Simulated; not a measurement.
# TaC (Fm-3m) under uniaxial strain along [110]

Wanted: the shifts of the zone-centre modes of TaC (Fm-3m) with strain.

Main program and level: unnamed code; DFT PBEsol, scalar-relativistic, plane waves, PAW; PAW set soft_1.

The database entry behind the starting cell differs from later determinations by our own check (0.1 to 0.3 % short, probably kX units), so it need not match the best structure at ambient conditions.

## 1. Set-up

Symmetry: Fm-3m, No. 225, cubic system. Conventional cell: a = 4.446 Å, b = 4.446 Å, c = 4.446 Å, α = 90.00°, β = 90.00°, γ = 90.00°. C has 6 Ta at 2.22 Å nearest. Ta has 6 C at 2.22 Å nearest. Farther neighbours are not listed.

## 2. Bringing the structure to rest

The cell and atoms are relaxed, since residual forces and stress would shift the frequencies.

The input, input.yaml:

```yaml
crystal:
  lattice:
    - [0.0, 2.223, 2.223]
    - [2.223, 0.0, 2.223]
    - [2.223, 2.223, 0.0]
  atoms:
    - { symbol: C, position: [0.5, 0.5, 0.5] }
    - { symbol: Ta, position: [0.0, 0.0, 0.0] }
kpoints:
  mp_grid: { grid: [16, 16, 16] }
hamiltonian:
  xc: pbesol
  pseudopotentials: { kind: paw, paw: { folder: soft_1 }, xc_functional: pbe }
scf:
  occupations: { method: gaussian, width: 0.1 }
output:
  forces: true
  stress: true
  eigenvalues: true
  write_density: true
  write_potential: true
  elf: true
  volumetric_format: npy
relax:
  adjacent_minimum: "off"
  f_tol: 0.005
  max_steps: 80
  cell: { stress_tol: 0.05 }
```

Launch:

```console
dft run input.yaml --threads 4 --pin off --max-ram 10240MiB --backend cpu --events-out ev --progress --plain --runs-dir out
```

Numbers of over 12 decimals in the logs are rounded to 6 here.

Output:

```text
Engine: dft, x86_64-unknown-linux-gnu
Pseudopotentials: kind: paw
Pseudopotential: C, paw, valence charge 4, recommended cutoff 420 eV (normal), soft_1/C.paw
Pseudopotential: Ta, paw, valence charge 13, recommended cutoff 420 eV (normal), soft_1/Ta.paw
Functional definition: PBEsol
  exchange = pbesol_x
  correlation = pbesol_c
Crystal: 2 atoms, lattice volume = 21.971 Å³
Basis set: ecut = 420 eV, 411 PW (Γ), exchange–correlation on 48×48×48 points (8 copies of the dense FFT grid, shifted against one another)
Bands: 13, of which v1, the nominal top of the filled ones, is band 9 counted from 1 (8 counted from 0)
Symmetry: 48 space group operations
Space group: Fm-3m (ITA 225), of the structure as read, at distance tolerance 2.8e-5 Å
k-points: 145 of 4096
Non-local potential: C, projectors of the file, l = 0: 2, l = 1: 2, l = 2: 1
Non-local potential: Ta, projectors of the file, l = 0: 3, l = 1: 2, l = 2: 2, l = 3: 1
PAW form: soft (Blöchl's): semilocal exchange-correlation on the pseudo side does not see the compensation charge
PAW frozen core: C, regenerated for the run's functional, and the local potential with it (the file was generated under x = pbe(κ = 0.804, μ = 0.219515), c = pbe(β = 0.066725))
PAW frozen core: Ta, regenerated for the run's functional, and the local potential with it (the file was generated under x = pbe(κ = 0.804, μ = 0.219515), c = pbe(β = 0.066725))
PAW one-centre angular grid: C, 110 points (default); XC on 64 Gauss nodes
PAW one-centre angular grid: Ta, 590 points (default); XC on 64 Gauss nodes
Initial density: superposition of atomic densities (chi_scale 0.1, normalization cell, long waves kept (reshape's long-wave potential 0.00 eV rms))
Initial wavefunctions: pseudopotential atomic-orbital guess
Functional: x = pbesol(κ = 0.804, μ = 0.123457), c = pbesol(β = 0.046)
SCF iter   1: F=—  HF=-10056.303266 eV  |F-HF|=—  |Δ(HF+E_count)|=         —  Δρ=1.03e-1  dr2=3.28e0  ethr=3.10e-3  ⟨swp⟩=5.0  Hψ=8966  notcnv=0
preconditioner: auto → none  [metal: Δε(μ)=0.030 eV  Ē_g=11.084 eV  σ=0.100 eV  W_gap=0.17  n_scr=8 (ndim 8)  ℏωp=23.8 eV  f_vac=0.000  D(μ)=0.80/eV (n_scr^D=8)  sad-step TF]
SCF iter   2: F=—  HF=-10055.886629 eV  |F-HF|=—  |Δ(HF+E_count)|=   4.17e-1  Δρ=7.19e-2  dr2=1.62e0  ethr=3.10e-3  ⟨swp⟩=1.9  Hψ=3378  notcnv=0  defer=49
SCF iter   3: F=—  HF=-10055.465960 eV  |F-HF|=—  |Δ(HF+E_count)|=   4.21e-1  Δρ=7.43e-3  dr2=1.41e-2  ethr=3.10e-3  ⟨swp⟩=2.1  Hψ=3092  notcnv=0  defer=49
SCF iter   4: F=—  HF=-10055.463769 eV  |F-HF|=—  |Δ(HF+E_count)|=   2.19e-3  Δρ=6.74e-4  dr2=3.10e-5  ethr=8.30e-5  ⟨swp⟩=1.1  Hψ=3035  notcnv=0  defer=51
SCF iter   5: F=—  HF=-10055.463854 eV  |F-HF|=—  |Δ(HF+E_count)|=   8.56e-5  Δρ=1.28e-4  dr2=2.35e-6  ethr=1.82e-7  ⟨swp⟩=2.0  Hψ=2968  notcnv=0  defer=51
SCF iter   6: F=—  HF=-10055.463853 eV  |F-HF|=—  |Δ(HF+E_count)|=   8.65e-7  Δρ=5.28e-5  dr2=4.52e-7  ethr=1.38e-8  ⟨swp⟩=2.0  Hψ=3079  notcnv=0  defer=51
SCF iter   7: F=-10055.463853 eV  HF=-10055.463853 eV  |F-HF|=3.72e-8  |Δ(HF+E_count)|=   1.90e-7  Δρ=1.69e-5  dr2=4.86e-8  ethr=5.88e-10  ⟨swp⟩=9.8  Hψ=11220  notcnv=0
SCF 1 converged in 7 iterations: F = -10055.463853 eV  dr2 = 4.86e-8
  greatest PAW one-centre occupation: 0.999 electrons in one spin orbital (limit 2), on the Ta atom at site 1 (counted from 0), in its partial waves of l = 0
relax step   1: F+E_penalty+E_count = -10055.46385325 eV  Δ(F+E_penalty+E_count) = +0.000e0 eV  max|allowed force component| = 5.555e-30 eV/Å  Δτ_max = 0.0000 Å  P = -1.475 GPa  Ω = 21.971 Å³  (7 SCF iters, dr2 threshold 1.00e-7 eV, accepted)
Crystal: 2 atoms, lattice volume = 21.822 Å³
Initial density: handed on by an earlier stage of this run
Initial wavefunctions: those handed on with the density
iter 1 solved again at ethr=2.72e-6 eV; its pass at ethr=3.10e-3 eV (dr2=4.63e-4 eV) is discarded
SCF iter   1: F=—  HF=-10055.464436 eV  |F-HF|=—  |Δ(HF+E_count)|=         —  Δρ=1.30e-3  dr2=4.50e-4  ethr=2.72e-6  ⟨swp⟩=1.0  Hψ=10163  notcnv=0
preconditioner: auto → none  [metal: Δε(μ)=0.055 eV  Ē_g=10.438 eV  σ=0.100 eV  W_gap=0.30  n_scr=8 (ndim 8)  ℏωp=23.8 eV  f_vac=0.000  D(μ)=0.31/eV (n_scr^D=0)]
SCF iter   2: F=—  HF=-10055.464328 eV  |F-HF|=—  |Δ(HF+E_count)|=   1.08e-4  Δρ=4.30e-4  dr2=5.31e-5  ethr=2.65e-6  ⟨swp⟩=2.0  Hψ=2194  notcnv=0
SCF iter   3: F=—  HF=-10055.464316 eV  |F-HF|=—  |Δ(HF+E_count)|=   1.26e-5  Δρ=5.52e-5  dr2=5.09e-7  ethr=3.12e-7  ⟨swp⟩=2.0  Hψ=2265  notcnv=0
iter 4 did not close the SCF: its close was put off for the readings that it lacked (scf_convergence_deferred on its scf_iter line)
SCF iter   4: F=-10055.464316 eV  HF=-10055.464316 eV  |F-HF|=1.40e-9  |Δ(HF+E_count)|=   9.01e-8  Δρ=7.43e-6  dr2=6.95e-9  ethr=2.99e-9  ⟨swp⟩=2.1  Hψ=2386  notcnv=0
iter 5 did not close the SCF: its close was put off for the readings that it lacked (scf_convergence_deferred on its scf_iter line)
SCF iter   5: F=-10055.464316 eV  HF=-10055.464316 eV  |F-HF|=3.64e-12  |Δ(HF+E_count)|=  6.42e-10  Δρ=6.66e-7  dr2=3.51e-11  ethr=4.09e-11  ⟨swp⟩=2.4  Hψ=2864  notcnv=0
SCF iter   6: F=-10055.464316 eV  HF=-10055.464316 eV  |F-HF|=0.00e0  |Δ(HF+E_count)|=  1.46e-11  Δρ=6.65e-8  dr2=1.22e-12  ethr=1.00e-12  ⟨swp⟩=4.2  Hψ=7750  notcnv=0
SCF 2 converged in 6 iterations: F = -10055.464316 eV  dr2 = 1.22e-12
relax step   2: F+E_penalty+E_count = -10055.46431570 eV  Δ(F+E_penalty+E_count) = -4.624e-4 eV  max|allowed force component| = 1.762e-29 eV/Å  Δτ_max = 0.0000 Å  P = +0.868 GPa  Ω = 21.822 Å³  energy of the carried Pulay correction = +1.751e-4 eV  (6 SCF iters, dr2 threshold 2.00e-7 eV, accepted)
Crystal: 2 atoms, lattice volume = 21.877 Å³
iter 1 solved again at ethr=3.71e-7 eV; its pass at ethr=3.10e-3 eV (dr2=6.30e-5 eV) is discarded
SCF iter   1: F=—  HF=-10055.464415 eV  |F-HF|=—  |Δ(HF+E_count)|=         —  Δρ=4.78e-4  dr2=6.14e-5  ethr=3.71e-7  ⟨swp⟩=1.0  Hψ=10151  notcnv=0
preconditioner: auto → none  [metal: Δε(μ)=0.055 eV  Ē_g=10.408 eV  σ=0.100 eV  W_gap=0.30  n_scr=8 (ndim 8)  ℏωp=23.8 eV  f_vac=0.000  D(μ)=0.32/eV (n_scr^D=0)]
SCF iter   2: F=—  HF=-10055.464400 eV  |F-HF|=—  |Δ(HF+E_count)|=   1.48e-5  Δρ=1.59e-4  dr2=7.27e-6  ethr=3.61e-7  ⟨swp⟩=1.9  Hψ=2190  notcnv=0
iter 3 did not close the SCF: its close was put off for the readings that it lacked (scf_convergence_deferred on its scf_iter line)
SCF iter   3: F=-10055.464398 eV  HF=-10055.464398 eV  |F-HF|=3.29e-8  |Δ(HF+E_count)|=   1.89e-6  Δρ=2.03e-5  dr2=6.91e-8  ethr=4.27e-8  ⟨swp⟩=2.0  Hψ=2271  notcnv=0
iter 4 did not close the SCF: its close was put off for the readings that it lacked (scf_convergence_deferred on its scf_iter line)
SCF iter   4: F=-10055.464398 eV  HF=-10055.464398 eV  |F-HF|=1.76e-10  |Δ(HF+E_count)|=   1.21e-8  Δρ=2.72e-6  dr2=9.23e-10  ethr=4.07e-10  ⟨swp⟩=2.2  Hψ=2422  notcnv=0
iter 5 did not close the SCF: its close was put off for the readings that it lacked (scf_convergence_deferred on its scf_iter line)
SCF iter   5: F=-10055.464398 eV  HF=-10055.464398 eV  |F-HF|=0.00e0  |Δ(HF+E_count)|=  5.09e-11  Δρ=2.39e-7  dr2=4.29e-12  ethr=5.43e-12  ⟨swp⟩=2.5  Hψ=2895  notcnv=0
SCF iter   6: F=-10055.464398 eV  HF=-10055.464398 eV  |F-HF|=0.00e0  |Δ(HF+E_count)|=    0.00e0  Δρ=2.16e-8  dr2=1.30e-13  ethr=1.00e-12  ⟨swp⟩=4.0  Hψ=7364  notcnv=0
SCF 3 converged in 6 iterations: F = -10055.464398 eV  dr2 = 1.30e-13
relax step   3: F+E_penalty+E_count = -10055.46439831 eV  Δ(F+E_penalty+E_count) = -8.261e-5 eV  max|allowed force component| = 3.123e-30 eV/Å  Δτ_max = 0.0000 Å  P = -0.005 GPa  Ω = 21.877 Å³  energy of the carried Pulay correction = +1.104e-4 eV  (6 SCF iters, dr2 threshold 2.00e-7 eV, accepted)
Initial wavefunctions: pseudopotential atomic-orbital guess (no wavefunctions were taken with the density)
iter 1 solved again at ethr=4.17e-8 eV; its pass at ethr=3.10e-3 eV (dr2=7.09e-6 eV) is discarded
SCF iter   1: F=—  HF=-10055.464295 eV  |F-HF|=—  |Δ(HF+E_count)|=         —  Δρ=1.24e-5  dr2=5.06e-9  ethr=4.17e-8  ⟨swp⟩=3.0  Hψ=14329  notcnv=0
preconditioner: auto → none  [metal: Δε(μ)=0.055 eV  Ē_g=10.410 eV  σ=0.100 eV  W_gap=0.30  n_scr=8 (ndim 8)  ℏωp=23.8 eV  f_vac=0.000  D(μ)=0.32/eV (n_scr^D=0)]
SCF iter   2: F=—  HF=-10055.464295 eV  |F-HF|=—  |Δ(HF+E_count)|=   7.88e-7  Δρ=6.05e-6  dr2=9.41e-10  ethr=2.98e-11  ⟨swp⟩=2.2  Hψ=3036  notcnv=0
iter 3 did not close the SCF: its close was put off for the readings that it lacked (scf_convergence_deferred on its scf_iter line)
SCF iter   3: F=-10055.464295 eV  HF=-10055.464295 eV  |F-HF|=1.46e-11  |Δ(HF+E_count)|=   1.30e-9  Δρ=6.02e-7  dr2=9.99e-12  ethr=5.53e-12  ⟨swp⟩=2.2  Hψ=3145  notcnv=0
iter 4 did not close the SCF: its close was put off for the readings that it lacked (scf_convergence_deferred on its scf_iter line)
SCF iter   4: F=-10055.464295 eV  HF=-10055.464295 eV  |F-HF|=0.00e0  |Δ(HF+E_count)|=  2.00e-11  Δρ=4.28e-8  dr2=1.59e-13  ethr=1.00e-12  ⟨swp⟩=1.0  Hψ=1885  notcnv=0
iter 5 did not close the SCF: its close was put off for the readings that it lacked (scf_convergence_deferred on its scf_iter line)
SCF iter   5: F=-10055.464295 eV  HF=-10055.464295 eV  |F-HF|=1.82e-12  |Δ(HF+E_count)|=  1.82e-12  Δρ=4.50e-9  dr2=4.33e-15  ethr=1.00e-12  ⟨swp⟩=1.0  Hψ=1885  notcnv=0
iter 6 did not close the SCF: its close was put off for the readings that it lacked (scf_convergence_deferred on its scf_iter line)
SCF iter   6: F=-10055.464295 eV  HF=-10055.464295 eV  |F-HF|=3.64e-12  |Δ(HF+E_count)|=  3.64e-12  Δρ=8.76e-10  dr2=1.33e-16  ethr=1.00e-12  ⟨swp⟩=1.0  Hψ=1885  notcnv=0
SCF iter   7: F=-10055.464295 eV  HF=-10055.464295 eV  |F-HF|=0.00e0  |Δ(HF+E_count)|=  5.46e-12  Δρ=1.51e-10  dr2=2.95e-18  ethr=1.00e-12  ⟨swp⟩=2.0  Hψ=4796  notcnv=0
SCF 4 converged in 7 iterations: F = -10055.464295 eV  dr2 = 2.95e-18
relax step   4: F+E_penalty+E_count = -10055.46429549 eV  Δ(F+E_penalty+E_count) = +1.028e-4 eV  max|allowed force component| = 2.210e-30 eV/Å  Δτ_max = 0.0000 Å  P = -0.011 GPa  Ω = 21.877 Å³  stress off target by 1.13e-2 GPa  SCF on the basis re-selected at this cell (its energy is not comparable with the rows above)  (7 SCF iters)
basis re-selected at this cell: Δ(F+E_penalty+E_count) = +1.028e-4 eV, ΔP = -0.006 GPa vs the last step (what re-selecting the basis moved, of the pressure what is left beyond the Pulay correction that the steps carried, after the strain that the cell walked since its last selection, with what the two solves' SCF thresholds leave and, on support functions, any second-order correction that the steps lacked; it is no m [...]
SCF converged after 7 iterations
Free energy (F): -10055.464295 eV
Harris-Foulkes:  -10055.464295 eV  (|F-HF|=0.00e0)
Internal energy: -10055.462720 eV  (E = F + TS)
E sigma→0 (E₀):  -10055.463508 eV
Entropy (-TS):   -0.001576 eV (-0.788 meV/atom)
Fermi energy:    19.951622 eV
--- Per-component energies (eV) ---
  E_band       = -64.278650
  E_kinetic    = 480.740794
  E_local      = -541.347327  (includes V_loc(G=0)·N_el)
  E_nonlocal   = 15.019356
  E_hartree    = 193.706393
  E_xc         = -367.062003
  E_vxc        = -293.306421  (∫ρ·V_xc dr)
  E_paw        = -8277.433900  (= ΣΔE_a)
  E_vpaw       = -112.797958  (= ΣTr[D̂ρ^β])
  E_aug_tail   = 0.000120  (compensation charges beyond the density's cutoff)
  E_ewald      = -1559.320965
  E_core_change = 0.234813  (= ΣΔE_core)
  E_smearing   = -0.001576  (= −TS)
  E_closure    = 0.000000  (closes the sum)
  Σ components = -10055.464295   (vs F -10055.464295, Δ=0.00e0)
--- Forces (eV/Å), atoms counted from 1 ---
  atom   1  C      0.00000000    -0.00000000    -0.00000000
  atom   2  Ta    -0.00000000     0.00000000    -0.00000000
  max |Σ_I F_I| component: 3.47e-30 eV/Å
--- Stress (GPa, compression-positive) ---
       -0.011330      -0.000000      -0.000000
       -0.000000      -0.011330      -0.000000
       -0.000000      -0.000000      -0.011330
  P = ⅓ Tr σ = -0.0113 GPa (-0.113 kbar)
--- Band table (eV; the first three rows and the last of 145) ---
  k-point 0: bands = [... 5 lower, 18.6158, 18.6158, 18.6158, 19.5101, 19.5101, 19.5101, 20.6507, 20.6507]
  k-point 1: bands = [... 5 lower, 18.0188, 18.3690, 18.3690, 19.1297, 19.1297, 19.8702, 21.5003, 21.5003]
  k-point 2: bands = [... 5 lower, 16.9850, 17.4988, 17.4988, 19.2950, 19.2950, 20.2880, 22.8624, 22.8624]
  k-point 144: bands = [... 5 lower, 14.6464, 14.9655, 14.9655, 21.6202, 21.6202, 24.1804, 25.0280, 26.5292]
--- Relaxed structure (3 steps of the walk, 3 accepted, 1 SCFs on fresh bases) ---
  F+E_penalty+E_count = -10055.46429549 eV   max|allowed force component| = 2.210e-30 eV/Å   (the final SCF, on the basis selected at the relaxed cell)
  cell:  # Å, volume = 21.8771 Å³
    - [0, 2.219831, 2.219831]
    - [2.219831, 0, 2.219831]
    - [2.219831, 2.219831, 0]
  atoms:
    - { symbol: C, position: [0.5, 0.5, 0.5] }
    - { symbol: Ta, position: [0, 0, 0] }
```

It took 16 s on 4 threads of Intel Xeon at 2.50GHz (Skylake/Cascade Lake), shared host; peak memory 0.37 GiB.

Relaxation path:

| step | energy less that of the first step (eV) | largest force component (eV/Å) | pressure (GPa) | volume (Å³) |
| --- | --- | --- | --- | --- |
| 1 | 0.0000 | 0.0000 | -1.48 | 21.97 |
| 2 | -0.0005 | 0.0000 | 0.87 | 21.82 |
| 3 | -0.0005 | 0.0000 | -0.01 | 21.88 |
| 4* | -0.0004 | 0.0000 | -0.01 | 21.88 |

Relaxation steps marked * repeat the geometry before them on a plane-wave basis chosen anew for their cell, so energy and pressure can jump there.

Forces are held to the 48 operations that the run works with; a distortion that breaks them can't arise in this run.

| conventional cell, symmetrised | before | after | change |
| --- | --- | --- | --- |
| a (Å) | 4.446 | 4.440 | -0.1 % |
| b (Å) | 4.446 | 4.440 | -0.1 % |
| c (Å) | 4.446 | 4.440 | -0.1 % |
| volume (Å³/atom) | 10.99 | 10.94 | -0.4 % |

The relaxed structure:

```
C Ta
1.0
     0.00000    2.21983    2.21983
     2.21983    0.00000    2.21983
     2.21983    2.21983    0.00000
C Ta
1 1
Direct
  0.50000 0.50000 0.50000
  0.00000 0.00000 0.00000
```

This step gave:

```
pressure          : -0.01133 GPa
volume per atom   : 10.94 Å³
gap on the k-mesh : 0 eV
```

Valence density in the ac plane of the conventional cell at fractional y = 0.000, with atoms of C and Ta within 0.2 Å of it. It is the smooth field of the valence electrons, not physical close to the nuclei.

Ten even steps from '0' (0.3 e/Å³) to '9' (4.6 e/Å³), each cell a mean:
```
99400233210179
85100122100037
21000001000001
00000000000000
11000144200001
32101599820012
33102897940123
32101799940023
21000378510012
10000012100000
00000000000000
42000011100014
98200123210159
79401233310289
```
Columns run along a (4.4 Å), rows up along c (4.4 Å), edges of the conventional cell, whose origin can differ from the input's. Atoms in or near the plane, at fractional coordinates: C at (0.50, 0.00), C at (0.00, 0.50), Ta at (0.00, 0.00), Ta at (0.50, 0.50).

ELF in the ac plane of the conventional cell at fractional y = 0.000, with atoms of C and Ta within 0.2 Å of it. It is the smooth field of the valence electrons, not physical close to the nuclei.

Ten even steps from '_' (0.10) to '@' (0.76), each cell a mean:
```
==%%##::##@@==::##@@====@@++
@@%%==..**@@@@@@@@%%--::##@@
==--..::++**######**--..::==
====----::..::::::..::----==
@@@@##--..==####**::..**%%@@
**%%@@==--%%%%##@@**::##@@##
__**@@====@@==..####::##@@::
::##@@====@@++==%%##::##@@==
@@@@%%--::##@@@@%%==..**@@@@
####**--..::====--..::++**##
::::..::----======----::..::
##**::..**%%@@@@@@##--..==##
##@@**::##@@##**%%@@==--%%%%
..####::##@@::__**@@====@@==
```
Columns run along a (4.4 Å), rows up along c (4.4 Å), edges of the conventional cell, whose origin can differ from the input's. Atoms in or near the plane, at fractional coordinates: C at (0.50, 0.00), C at (0.00, 0.50), Ta at (0.00, 0.00), Ta at (0.50, 0.50).

Electrostatic potential energy in the ac plane of the conventional cell at fractional y = 0.000, with atoms of C and Ta within 0.2 Å of it. With pseudopotentials it is smooth inside the atoms' cores, unlike the true potential.

Values in eV, 14 rows by 14 columns, each cell a mean:
```
-46 -37 -15   7  14  -4 -33 -40 -21   9  13  -2 -27 -44
-30 -21  -2  12  17  12  -4  -9   4  16  16   6 -12 -27
 -4   2  11  17  18  17  14  13  15  18  18  14   6  -2
 12  14  17  18  17  12   7   6  10  15  18  18  16  13
  6  13  18  17  11  -2 -15 -18  -9   5  15  18  16   9
-27  -9  13  14   2 -21 -37 -41 -30  -9  10  15   4 -21
-46 -27   6  12  -4 -30 -46 -47 -41 -18   6  13  -9 -40
-40 -21   9  13  -2 -27 -44 -46 -37 -15   7  14  -4 -33
 -9   4  16  16   6 -12 -27 -30 -21  -2  12  17  12  -4
 13  15  18  18  14   6  -2  -4   2  11  17  18  17  14
  6  10  15  18  18  16  13  12  14  17  18  17  12   7
-18  -9   5  15  18  16   9   6  13  18  17  11  -2 -15
-41 -30  -9  10  15   4 -21 -27  -9  13  14   2 -21 -37
-47 -41 -18   6  13  -9 -40 -46 -27   6  12  -4 -30 -46
```
Columns run along a (4.4 Å; values clipped at the 3rd and 97th percentile), rows up along c (4.4 Å), edges of the conventional cell, whose origin can differ from the input's. Atoms in or near the plane, at fractional coordinates: C at (0.50, 0.00), C at (0.00, 0.50), Ta at (0.00, 0.00), Ta at (0.50, 0.50).

In this step the volume went from 10.99 to 10.94 Å³/atom.

## 3. Tight relaxation

Phonons need small forces and stress, so the relaxation is finished with tight tolerances on 16×16×16 k points.

input.yaml, the sections that differ from step 2:

```yaml
crystal:
  lattice:
    - [0.0, 2.2198309323, 2.2198309323]
    - [2.2198309323, 0.0, 2.2198309323]
    - [2.2198309323, 2.2198309323, 0.0]
  atoms:
    - { symbol: C, position: [0.5, 0.5, 0.5] }
    - { symbol: Ta, position: [0.0, 0.0, 0.0] }
scf:
  occupations: { method: methfessel_paxton, width: 0.2 }
output:
  forces: true
  stress: true
  eigenvalues: true
relax:
  adjacent_minimum: "off"
  f_tol: 0.001
  max_steps: 60
  cell: { stress_tol: 0.01 }
# kpoints, hamiltonian: as in step 2
```

Output:

```text
[...]
Crystal: 2 atoms, lattice volume = 21.877 Å³
Basis set: ecut = 420 eV, 411 PW (Γ), exchange–correlation on 48×48×48 points (8 copies of the dense FFT grid, shifted against one another)
Bands: 13, of which v1, the nominal top of the filled ones, is band 9 counted from 1 (8 counted from 0)
Symmetry: 48 space group operations
[...]
k-points: 145 of 4096
[...]
k-point 144: bands = [... 5 lower, 14.6482, 14.9674, 14.9674, 21.6224, 21.6224, 24.1827, 25.0306, 26.5321]
--- Relaxed structure (3 steps of the walk, 3 accepted, 1 SCFs on fresh bases) ---
[...]
cell:  # Å, volume = 21.8750 Å³
    - [0, 2.219761, 2.219761]
    - [2.219761, 0, 2.219761]
    - [2.219761, 2.219761, 0]
  atoms:
    - { symbol: C, position: [0.5, 0.5, 0.5] }
    - { symbol: Ta, position: [0, 0, 0] }
[key lines of the parts left out:]
SCF converged after 3 iterations
Free energy (F): -10055.462641 eV
Fermi energy:    19.955783 eV
P = ⅓ Tr σ = 0.0001 GPa (0.001 kbar)
```

The job ended after 13 s (4 threads; peak memory 0.37 GiB).

Little changed from the start: no atom moved by 0.005 Å and no cell edge by 0.1 %.

This step gave:

| Property | Result |
| --- | --- |
| pressure | 1.03e-4 GPa |

The forces vanish by symmetry and the pressure is 0.000 GPa, within the tolerances set. The cell now holds 10.94 Å³/atom.

[end of part 1 of 3]

[Logs are printed without paths, hosts, clocks, repeated set-up lines and the standing remarks that a program may print on its own settings, such as how far it seeks lower states.]

[Hosts, paths, dates, database ids (printed as entryN), source tags and the programs' standing remarks are cut or masked in the printed files.]
